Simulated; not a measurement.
# Optical response of ZnS (Wurtzite-2H)

Aim: the dielectric function of ZnS (Wurtzite-2H), and the optical constants that follow from it. The cell comes from an older database entry, whose edges can differ from later determinations, mostly by under a per cent.

Method: DFT, PBE, plane-wave PAW, default files, scalar-relativistic, independent-particle optical response without local fields.

The database entry behind the starting cell differs from later determinations by our own check (about 0.4 % short), so it need not match the best structure at ambient conditions.

### 1. The structure

Symmetry: P6_3mc, No. 186, hexagonal system. The conventional cell has a = 3.811 Å, b = 3.811 Å, c = 6.234 Å, α = 90.00°, β = 90.00°, γ = 120.00°. Nearest to Zn lie 4 S at 2.31 to 2.40 Å. S has 4 Zn at 2.31 to 2.40 Å nearest. Farther neighbours and most contacts between anions are not listed.

As a file:

```cif
data_structure
_symmetry_space_group_name_H-M 'P 1'
_symmetry_Int_Tables_number 1
_cell_length_a 3.8110
_cell_length_b 3.8110
_cell_length_c 6.2340
_cell_angle_alpha 90.000
_cell_angle_beta 90.000
_cell_angle_gamma 120.000
_cell_volume 78.41
loop_
_atom_site_label
_atom_site_type_symbol
_atom_site_fract_x
_atom_site_fract_y
_atom_site_fract_z
_atom_site_occupancy
Zn1 Zn 0.66667 0.33333 0.50000 1
Zn2 Zn 0.33333 0.66667 0.00000 1
S3 S 0.66667 0.33333 0.88500 1
S4 S 0.33333 0.66667 0.38500 1
```

### 2. Ground state and bands

First the ground state: is it a metal or has it a gap?

This step: DFT, PBE, plane-wave PAW, default files, scalar-relativistic, ground state.

Input file input.yaml:

```yaml
crystal:
  lattice:
    - [3.811, 0.0, 0.0]
    - [-1.9055, 3.3004228138, 0.0]
    - [0.0, 0.0, 6.234]
  atoms:
    - { symbol: Zn, position: [0.6666666667, 0.3333333333, 0.5] }
    - { symbol: Zn, position: [0.3333333333, 0.6666666667, 0.0] }
    - { symbol: S, position: [0.6666666667, 0.3333333333, 0.885] }
    - { symbol: S, position: [0.3333333333, 0.6666666667, 0.385] }
kpoints:
  mp_grid: { grid: [7, 7, 4] }
  band_path:
    path:
      - [[0.0, 0.0, 0.0], [0.5, 0.0, 0.0], [0.33333333, 0.33333333, 0.0], [0.0, 0.0, 0.0], [0.0, 0.0, 0.5], [0.5, 0.0, 0.5], [0.33333333, 0.33333333, 0.5], [0.0, 0.0, 0.5]]
      - [[0.5, 0.0, 0.5], [0.5, 0.0, 0.0]]
      - [[0.33333333, 0.33333333, 0.0], [0.33333333, 0.33333333, 0.5]]
    npoints: 5
scf:
  occupations: { method: fermi_dirac, width: 0.05 }
  n_extra_bands: 8
hamiltonian:
  xc: pbe
  pseudopotentials: { kind: paw }
output:
  forces: true
  stress: true
  populations: true
  write_bands: true
```

Launch:

```
dft run input.yaml --threads 4 --pin off --max-ram 8192MiB --backend cpu --events-out ev --progress --plain --runs-dir out
```

Numbers of over 12 decimals in the logs are rounded to 6 here.

The log of the run:

```text
scf.n_extra_bands = 8 over 18 filled bands (N_el = 36.0): the run solves 26 bands
Engine: dft, aarch64-unknown-linux-gnu
Pseudopotentials: kind: paw
Pseudopotential: Zn, paw, valence charge 12, recommended cutoff 420 eV (normal), Zn.paw
Pseudopotential: S, paw, valence charge 6, recommended cutoff 420 eV (normal), S.paw
Functional definition: PBE
  parameter kappa = 0.804
  parameter beta = 0.066725
  exchange = pbe_x(kappa = kappa, mu = beta*pi^2/3)
  correlation = pbe_c(beta = beta)
Crystal: 4 atoms, lattice volume = 78.411 Å³
Basis set: ecut = 420 eV, 1521 PW (Γ), exchange–correlation on 54×54×90 points (8 copies of the dense FFT grid, shifted against one another)
Bands: 26, of which v1, the nominal top of the filled ones, is band 18 counted from 1 (17 counted from 0)
Symmetry: 12 space group operations
Space group: P63mc (ITA 186), of the structure as read, at distance tolerance 4.3e-5 Å
k-points: 24 of 196 (time reversal used)
Non-local potential: Zn, projectors of the file, l = 0: 2, l = 1: 2, l = 2: 3, l = 3: 1
Non-local potential: S, projectors of the file, l = 0: 2, l = 1: 2, l = 2: 2
PAW form: soft (Blöchl's): semilocal exchange-correlation on the pseudo side does not see the compensation charge
PAW one-centre angular grid: Zn, 590 points (default); XC on 64 Gauss nodes
PAW one-centre angular grid: S, 110 points (default); XC on 64 Gauss nodes
Initial density: superposition of atomic densities (neutral atoms: chi_scale 0, normalization atom), corrected by the library's trained network
Initial wavefunctions: pseudopotential atomic-orbital guess
Functional: x = pbe(κ = 0.804, μ = 0.219515), c = pbe(β = 0.066725)
SCF iter   1: F=—  HF=-8445.419545 eV  |F-HF|=—  |Δ(HF+E_count)|=         —  Δρ=4.69e-4  dr2=1.23e-4  ethr=1.77e-3  ⟨swp⟩=6.4  Hψ=3039  notcnv=0  defer=8
preconditioner: auto → Resta (q_TF=auto, 2.396 Å⁻¹)  ε∞=5.2  [insulator: Δε(μ)=2.243 eV  Ē_g=12.232 eV  σ=0.050 eV  W_gap=1.00  n_scr=22 (ndim 8)  ℏωp=25.2 eV  f_vac=0.040  D(μ)=0.00/eV (n_scr^D=0)  ε∞_Penn≈5.2]
SCF iter   2: F=—  HF=-8445.419692 eV  |F-HF|=—  |Δ(HF+E_count)|=   1.47e-4  Δρ=4.63e-4  dr2=1.38e-4  ethr=3.41e-7  ⟨swp⟩=2.6  Hψ=1351  notcnv=0  defer=21
SCF iter   3: F=—  HF=-8445.419733 eV  |F-HF|=—  |Δ(HF+E_count)|=   4.08e-5  Δρ=2.07e-4  dr2=3.23e-5  ethr=3.41e-7  ⟨swp⟩=2.8  Hψ=999  notcnv=0  defer=21
SCF iter   4: F=—  HF=-8445.419713 eV  |F-HF|=—  |Δ(HF+E_count)|=   2.04e-5  Δρ=8.95e-5  dr2=7.04e-6  ethr=8.97e-8  ⟨swp⟩=2.0  Hψ=991  notcnv=0  defer=21
SCF iter   5: F=—  HF=-8445.419711 eV  |F-HF|=—  |Δ(HF+E_count)|=   1.88e-6  Δρ=3.26e-5  dr2=7.58e-7  ethr=1.96e-8  ⟨swp⟩=2.0  Hψ=943  notcnv=0  defer=21
SCF iter   6: F=-8445.419711 eV  HF=-8445.419711 eV  |F-HF|=1.65e-8  |Δ(HF+E_count)|=   3.72e-7  Δρ=1.16e-5  dr2=8.38e-8  ethr=2.78e-10  ⟨swp⟩=6.7  Hψ=2990  notcnv=0
SCF 1 converged in 6 iterations: F = -8445.419711 eV  dr2 = 8.38e-8
  greatest PAW one-centre occupation: 0.984 electrons in one spin orbital (limit 2), on the Zn atom at site 1 (counted from 0), in its partial waves of l = 2
NSCF: frozen V_eff on 48 k-points
SCF converged after 6 iterations
Free energy (F): -8445.419711 eV
Harris-Foulkes:  -8445.419711 eV  (|F-HF|=1.65e-8)
Internal energy: -8445.419711 eV  (E = F + TS)
E sigma→0 (E₀):  -8445.419711 eV
Fermi energy:    7.018779 eV
--- Per-component energies (eV) ---
  E_band       = 12.314033
  E_kinetic    = 477.248320
  E_local      = -4081.379047  (includes V_loc(G=0)·N_el)
  E_nonlocal   = 1285.435440
  E_hartree    = 1707.476862
  E_xc         = -469.098615
  E_vxc        = -279.504245  (∫ρ·V_xc dr)
  E_paw        = -4856.938511  (= ΣΔE_a)
  E_vpaw       = -804.433698  (= ΣTr[D̂ρ^β])
  E_aug_tail   = -0.000743  (compensation charges beyond the density's cutoff)
  E_ewald      = -2508.163419
  E_smearing   = -0.000000  (= −TS)
  E_closure    = -0.000000  (closes the sum)
  Σ components = -8445.419711   (vs F -8445.419711, Δ=0.00e0)
--- Forces (eV/Å), atoms counted from 1 ---
  atom   1  Zn    -0.00000000     0.00000000     0.31975384
  atom   2  Zn    -0.00000000    -0.00000000     0.31975384
  atom   3  S     -0.00000000     0.00000000    -0.31976477
  atom   4  S     -0.00000000    -0.00000000    -0.31976477
  max |Σ_I F_I| component: 2.19e-5 eV/Å
--- Stress (GPa, compression-positive) ---
        3.012243       0.000000       0.000000
        0.000000       3.012243       0.000000
        0.000000      -0.000000       0.976020
  P = ⅓ Tr σ = 2.3335 GPa (23.335 kbar)
--- Band table (eV; the first three rows and the last of 24) ---
  k-point 0: bands = [... 14 lower, 5.0091, 5.8555, 5.8555, 5.8663, 8.1139, 8.8582, 12.1425, 12.1425, ... 4 higher]
  k-point 1: bands = [... 14 lower, 5.1244, 5.1244, 5.7219, 5.7219, 8.9907, 9.0230, 12.1082, 12.2298, ... 4 higher]
  k-point 2: bands = [... 14 lower, 5.4142, 5.4142, 5.4142, 5.4142, 9.3742, 9.3742, 12.5692, 12.5692, ... 4 higher]
  k-point 23: bands = [... 14 lower, 2.9511, 2.9511, 4.5752, 4.5752, 10.3725, 10.3725, 12.3300, 12.3300, ... 4 higher]
--- Löwdin populations: 4 sites ---
  site symbol       q [e]
     0     Zn     10.7166
     1     Zn     10.7166
     2      S      7.0875
     3      S      7.0875
  spilling = 0.010886 (of n_electrons = 36.000000)
```

Elapsed: 2.6 s, on 4 threads of Arm Neoverse V1, shared host; peak memory 0.37 GiB; 9.5 s of CPU time.

This step gave:

- free energy: -8445.4197 eV
- Fermi energy: 7.019 eV
- gap by band count: 2.248 eV
- electrons: 36
- symmetry operations: 12
- pressure: 2.334 GPa
- gap on the k-mesh: 2.248 eV
- volume: 78.41 Å³
- gap on the path: 2.248 eV
- least direct gap on the path: 2.248 eV

There is a gap, 2.25 eV on the path, so no carriers' term is needed. The cell is left with a pressure of 2.3 GPa and forces up to 0.32 eV/Å, as it stands unrelaxed at this level.

The electronic bands at the labelled points (eV, zero at the Fermi level; v1 is the highest filled band, c1 the lowest empty one):

```csv
point,v4,v3,v2,v1,c1,c2,c3,c4
Γ,-2.01,-1.16,-1.16,-1.15,1.09,1.84,5.12,5.12
0.60 of the way,-3.90,-2.98,-1.93,-1.81,2.76,2.98,4.65,5.48
M,-4.31,-3.40,-2.71,-2.13,2.46,3.11,4.02,5.96
0.60 of the way,-4.58,-3.78,-3.02,-2.89,3.54,4.07,4.25,6.07
K,-5.02,-3.36,-3.36,-3.36,3.31,4.76,4.76,6.73
0.40 of the way,-4.35,-3.65,-2.42,-2.12,3.65,4.11,4.38,4.83
Γ,-2.01,-1.16,-1.16,-1.15,1.09,1.84,5.12,5.12
0.40 of the way,-1.94,-1.92,-1.25,-1.25,1.75,1.95,5.16,5.18
A,-1.60,-1.60,-1.60,-1.60,2.35,2.35,5.55,5.55
0.60 of the way,-2.83,-2.83,-2.44,-2.44,2.93,2.93,4.49,4.49
L,-2.81,-2.81,-2.68,-2.68,2.46,2.46,3.98,3.98
0.40 of the way,-3.42,-3.42,-2.52,-2.52,2.92,2.92,4.39,4.39
H,-4.26,-4.26,-2.41,-2.41,3.38,3.38,5.32,5.32
0.40 of the way,-3.18,-3.18,-2.64,-2.64,3.49,3.49,4.90,4.90
A,-1.60,-1.60,-1.60,-1.60,2.35,2.35,5.55,5.55
jump to L,-2.81,-2.81,-2.68,-2.68,2.46,2.46,3.98,3.98
0.40 of the way,-3.47,-3.17,-2.43,-2.42,2.29,2.66,4.45,4.46
M,-4.31,-3.40,-2.71,-2.13,2.46,3.11,4.02,5.96
jump to K,-5.02,-3.36,-3.36,-3.36,3.31,4.76,4.76,6.73
0.60 of the way,-4.71,-3.76,-2.73,-2.73,3.86,3.86,4.15,6.21
H,-4.26,-4.26,-2.41,-2.41,3.38,3.38,5.32,5.32
```

### 3. Spectrum

The spectrum is a sum over vertical transitions between filled and empty bands at the fixed density, so many empty bands are needed.

This step: DFT, PBE, plane-wave PAW, default files, scalar-relativistic, independent-particle optical response without local fields.

input.yaml, the sections that differ from step 2:

```yaml
kpoints:
  mp_grid: { grid: [7, 7, 4] }
scf:
  occupations: { method: fixed }
output:
  optics:
    e_range: [0, 14]
    de: 0.05
    sigma: 0.1
    nscf_kmesh: { grid: [9, 9, 4] }
    bands: { spectra_wanted_up_to: 14 }
# crystal, hamiltonian: as in step 2
```

The log of the run:

```text
[...]
Crystal: 4 atoms, lattice volume = 78.411 Å³
Basis set: ecut = 420 eV, 1521 PW (Γ)
Bands: 22, of which v1, the nominal top of the filled ones, is band 18 counted from 1 (17 counted from 0)
[... 1 set-up line as in the run before ...]
[...]
k-points: 24 of 196 (time reversal used)
[...]
SCF iter   1: F=—  HF=-8445.419443 eV  |F-HF|=—  |Δ(HF+E_count)|=         —  Δρ=4.95e-4  dr2=1.60e-4  ethr=1.77e-3  ⟨swp⟩=5.1  Hψ=2267  notcnv=0  defer=48
[...]
SCF iter   9: F=-8445.419758 eV  HF=-8445.419758 eV  |F-HF|=1.46e-11  |Δ(HF+E_count)|=  1.27e-10  Δρ=1.11e-7  dr2=6.88e-12  ethr=1.00e-12  ⟨swp⟩=2.3  Hψ=2154  notcnv=0
SCF 1 converged in 9 iterations: F = -8445.419758 eV  dr2 = 6.88e-12
[...]
NSCF: frozen V_eff on 36 k-points
[...]
output.optics: what the bands over the 44 summed would add to eps1, eps2 and the energy-loss function is held between a lower and an upper bound (8 Lanczos steps). eps1, eps2 and their loss function (loss_summed_bands) are given on every row as the summed bands alone make them. Along an axis, on a row where the two bounds hold the loss function to about 1 % of the greater of itself and 0.5 % of |1/eps|, its cell (loss_completed) is given, with the completed eps1 and eps2 that it is formed of (a cell that is left empty reads nan in the table and null in the record). The two bounds hold it so along every axis on all 281 rows up to 14.000 eV. [rest of the remark cut]
SCF converged after 9 iterations
Free energy (F): -8445.419758 eV
[...]
Internal energy: -8445.419758 eV  (E = F + TS)
E sigma→0 (E₀):  -8445.419758 eV
Fermi energy:    5.866352 eV
[...]
--- Band table (eV; the first three rows and the last of 24) ---
  k-point 0: bands = [... 14 lower, 5.0091, 5.8555, 5.8555, 5.8664, 8.1138, 8.8582, 12.1425, 12.1425]
  k-point 1: bands = [... 14 lower, 5.1245, 5.1245, 5.7220, 5.7220, 8.9907, 9.0230, 12.1082, 12.2298]
  k-point 2: bands = [... 14 lower, 5.4142, 5.4142, 5.4142, 5.4142, 9.3741, 9.3741, 12.5692, 12.5692]
  k-point 23: bands = [... 14 lower, 2.9511, 2.9511, 4.5752, 4.5752, 10.3724, 10.3724, 12.3300, 12.3300]
```

The job ended after 49 s (4 threads; peak memory 0.83 GiB; 3.2 min of CPU time).

Numbers from this step:

- electronic dielectric constant ε∞, mean over x, y and z (by symmetry where fewer were run): 6.247
- absorption onset, first axis (α over 10⁴ cm⁻¹, or the direct gap if that lies higher): 2.294 eV
- main peak of Im epsilon, first axis: 6.95 eV
- photocurrent from vertical transitions in a film 500 nm thick on a perfect mirror (two passes), AM1.5G, no front reflection, all carriers collected: 8.875 mA/cm²
- least direct gap on the mesh: 2.247 eV
- bands summed: 44
- spectra valid up to: 21.88 eV
- program's estimate of the k-sum error in Im epsilon: 0.06 %
- electrons in the f-sum: 16.45

The Im ε has structure finer than the step of the table below, so its rows give means over 0.5 eV, whole bins alone (the curve runs from 0 to 14 eV). Peaks (eV: height): E ∥ x or y 5.40: 12.2, 5.85: 12.3, 6.95: 12.8; E ∥ z 5.20: 11.8, 6.70: 12.9.

Table of Im ε by photon energy; means over each step:

```csv
photon energy (eV),E ∥ x or y,E ∥ z
1.5,0,0
2.0,0.0134,0.0193
2.5,0.578,0.696
3.0,0.977,1.18
3.5,1.27,1.53
4.0,3.10,2.07
4.5,4.70,5.73
5.0,7.91,11.2
5.5,11.1,11.5
6.0,10.3,7.14
6.5,9.21,9.58
7.0,11.3,10.9
7.5,7.91,6.62
8.0,6.19,6.06
8.5,5.88,5.58
9.0,3.79,3.70
9.5,3.23,3.00
10.0,3.30,3.38
10.5,2.90,2.98
11.0,1.93,1.97
11.5,1.55,1.59
12.0,1.44,1.47
12.5,1.14,1.09
13.0,1.07,1.05
13.5,0.922,0.978
```

Re ε against photon energy:

```csv
photon energy (eV),E ∥ x or y,E ∥ z
0.0,6.23,6.28
0.5,6.27,6.32
1.0,6.40,6.46
1.5,6.65,6.72
2.0,7.11,7.22
2.5,7.79,7.94
3.0,8.06,8.14
3.5,8.86,8.72
4.0,10.3,10.0
4.5,10.7,14.1
5.0,10.8,8.97
5.5,5.61,4.27
6.0,1.75,1.34
6.5,4.32,6.63
7.0,-0.606,-2.19
7.5,-2.28,-2.19
8.0,-1.68,-0.553
8.5,-2.17,-2.22
9.0,-2.89,-2.80
9.5,-1.81,-1.49
10.0,-1.44,-1.02
10.5,-2.15,-2.03
11.0,-2.02,-1.90
11.5,-1.40,-1.29
12.0,-1.24,-1.27
12.5,-1.13,-1.04
13.0,-0.791,-0.681
13.5,-0.857,-0.678
14.0,-0.559,-0.551
```

The reflectivity at normal incidence has structure finer than the step of the table below, so its rows give means over 0.5 eV, whole bins alone (the curve runs from 0 to 14 eV). Peaks (eV: height): E ∥ x or y 5.90: 41.4, 7.10: 48.0, 8.90: 50.7, 11.05: 50.8, 13.60: 43.9; E ∥ z 5.75: 41.1, 7.05: 49.9, 8.95: 50.0, 10.85: 48.8, 12.30: 46.0.

The reflectivity at normal incidence by photon energy; means over each step:

```csv
photon energy (eV),E ∥ x or y (%),E ∥ z (%)
0.5,18.4,18.6
1.0,18.8,19.0
1.5,19.5,19.7
2.0,20.8,21.1
2.5,22.4,22.8
3.0,23.2,23.5
3.5,25.1,24.9
4.0,28.7,27.8
4.5,30.7,35.1
5.0,34.7,38.5
5.5,38.1,39.9
6.0,38.4,32.3
6.5,35.2,35.2
7.0,44.9,47.3
7.5,45.4,43.5
8.0,42.2,38.2
8.5,44.7,44.4
9.0,49.0,47.7
9.5,41.0,38.6
10.0,38.8,35.5
10.5,45.8,44.3
11.0,50.3,48.6
11.5,45.6,43.5
12.0,43.5,43.3
12.5,44.9,44.2
13.0,38.9,36.3
13.5,42.5,36.4
```

Loss function −Im 1/ε at q → 0 against energy loss; read off at these points:

```csv
energy loss (eV),E ∥ x or y,E ∥ z
2.0,0,8.3e-7
2.5,0.0103,0.0118
3.0,0.0148,0.0175
3.5,0.0157,0.0194
4.0,0.0298,0.0195
4.5,0.0330,0.0211
5.0,0.0442,0.0546
5.5,0.0720,0.0759
6.0,0.0913,0.146
6.5,0.0881,0.0697
7.0,0.0795,0.0829
7.5,0.114,0.137
8.0,0.150,0.163
8.5,0.142,0.156
9.0,0.168,0.174
9.5,0.233,0.266
10.0,0.250,0.258
10.5,0.222,0.227
11.0,0.248,0.263
11.5,0.355,0.380
12.0,0.398,0.390
12.5,0.442,0.479
13.0,0.604,0.673
13.5,0.582,0.695
14.0,0.858,0.809
```

Values under 1 per cm are given as 1. The absorption coefficient by photon energy:

```csv
photon energy (eV),E ∥ x or y (1/cm),E ∥ z (1/cm)
0.0,1,1
0.5,1,1
1.0,1,1
1.5,1,1
2.0,1,1.64
2.5,28524,33685
3.0,52298,62970
3.5,74711,91098
4.0,2.2e5,1.3e5
4.5,3.0e5,2.8e5
5.0,5.7e5,8.2e5
5.5,1.0e6,1.1e6
6.0,1.3e6,9.9e5
6.5,1.1e6,1.1e6
7.0,1.8e6,1.9e6
7.5,1.8e6,1.6e6
8.0,1.6e6,1.5e6
8.5,1.8e6,1.7e6
9.0,1.8e6,1.7e6
9.5,1.6e6,1.5e6
10.0,1.6e6,1.6e6
10.5,1.8e6,1.8e6
11.0,1.7e6,1.7e6
11.5,1.5e6,1.5e6
12.0,1.5e6,1.5e6
12.5,1.5e6,1.4e6
13.0,1.4e6,1.3e6
13.5,1.4e6,1.3e6
14.0,1.2e6,1.3e6
```

From ε follow the optical constants at some laser and lamp lines:

```csv
wavelength (nm),n xy,k xy,R (%) xy,1/α xy,n z,k z,R (%) z,1/α z
1550,2.52,0.000,18.6,over 1 mm,2.53,0.000,18.8,over 1 mm
1064,2.54,0.000,19.0,over 1 mm,2.55,0.000,19.1,over 1 mm
633,2.66,0.000,20.5,over 1 mm,2.68,0.000,20.8,over 1 mm
450,2.81,0.150,22.7,239 nm,2.83,0.178,23.0,201 nm
365,2.94,0.202,24.5,143 nm,2.94,0.246,24.5,118 nm
308,3.24,0.562,29.1,44 nm,3.20,0.325,27.8,76 nm
193,2.63,1.629,33.6,9.4 nm,2.92,1.356,32.1,11 nm
```

Rows near the edge hang on the gap, which this functional as a rule makes too small, and phonon-assisted absorption is left out.

A film 1 µm thick would pass 37 % of daylight and look yellow in transmission (x = 0.536, y = 0.448). A larger true gap would move the edge to shorter wavelengths and change the colour.

The f-sum over the summed bands holds 16.5 of the cell's 36 electrons outside the frozen cores, 4 of which lie in bands more than 12 eV below the Fermi level, whose transitions come at higher energies. Up to 14 eV the strength has a mean oscillator energy of 6.8 eV, close to the main peak.

### 4. Outcome

* gap on the path: 2.25 eV
* least direct gap on the path: 2.25 eV
* electronic dielectric constant ε∞, mean over x, y and z (by symmetry where fewer were run) (independent particles): 6.25
* absorption onset, first axis (α over 10⁴ cm⁻¹, or the direct gap if that lies higher): 2.29 eV
* main peak of Im epsilon, first axis: 6.95 eV
* photocurrent from vertical transitions in a film 500 nm thick on a perfect mirror (two passes), AM1.5G, no front reflection, all carriers collected: 8.87 mA/cm²

At this level (PBE, independent particles) ZnS has a mean ε∞ = 6.25 and n = 2.52 at 1550 nm (E ∥ x); absorption sets in near 2.3 eV, and Im ε peaks at 7.0 eV (E ∥ x). The gap on the path is direct, 2.25 eV. The absorption coefficient passes 10⁴ cm⁻¹ at 2.29 eV, inside the visible range. Distinct maxima of Im ε, read by a parabola through the highest points, lie at 5.38 eV (12), 5.86 eV (12) and 6.95 eV (13) for E ∥ x or y. The static values by axis are 6.23 (xy), 6.28 (z). The f-sum over the summed bands holds 16.5 of the cell's 36 electrons outside the frozen cores, 4 of which lie in bands more than 12 eV below the Fermi level, whose transitions come at higher energies. Up to 14 eV the strength has a mean oscillator energy of 6.8 eV, close to the main peak. A film 1 µm thick would pass 37 % of daylight and look yellow in transmission (x = 0.536, y = 0.448). A larger true gap would move the edge to shorter wavelengths and change the colour. Excitons and phonon-assisted transitions are missing, and so are local fields; PBE gaps are as a rule too small, which pulls the onset down and ε∞ up. In the base run ε includes the program's bounded estimate of what the bands above those summed add.

[Logs are printed without paths, hosts, clocks, repeated set-up lines and the standing remarks that a program may print on its own settings, such as how far it seeks lower states.]

[Hosts, paths, dates, database ids (printed as entryN), source tags and the programs' standing remarks are cut or masked in the printed files.]
